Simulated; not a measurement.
Computed results, one entry a study.

```
! title: BeNi (Pm-3m): the cell at rest
! method: DFT PBEsol, scalar-relativistic, plane waves, PAW
! program: unnamed code
! settings of one run: cutoff 420 eV, 16×16×16 k-mesh, Methfessel-Paxton occupations, smearing width 0.15 eV
! cost: 3 runs, 8.6 s in all on 4 threads of Arm Neoverse V1, shared host (the runs of this entry)
! notes: This run has no spin polarisation, although Ni can carry a moment. The runs are without spin polarisation, although Ni often carries a moment.
! space group after relaxation (within 0.01 Å): Pm-3m
! lattice constant a: 2.583 Å
! lattice constant b: 2.583 Å
! lattice constant c: 2.583 Å
! volume per atom: 8.62 Å³
CELL_PARAMETERS angstrom
2.58310 0.00000 0.00000
0.00000 2.58310 0.00000
0.00000 0.00000 2.58310
ATOMIC_POSITIONS crystal
Be 0.00000 0.00000 0.00000
Ni 0.50000 0.50000 0.50000
```

[Logs are printed without paths, hosts, clocks, repeated set-up lines and the standing remarks that a program may print on its own settings, such as how far it seeks lower states.]

[Hosts, paths, dates, database ids (printed as entryN), source tags and the programs' standing remarks are cut or masked in the printed files.]
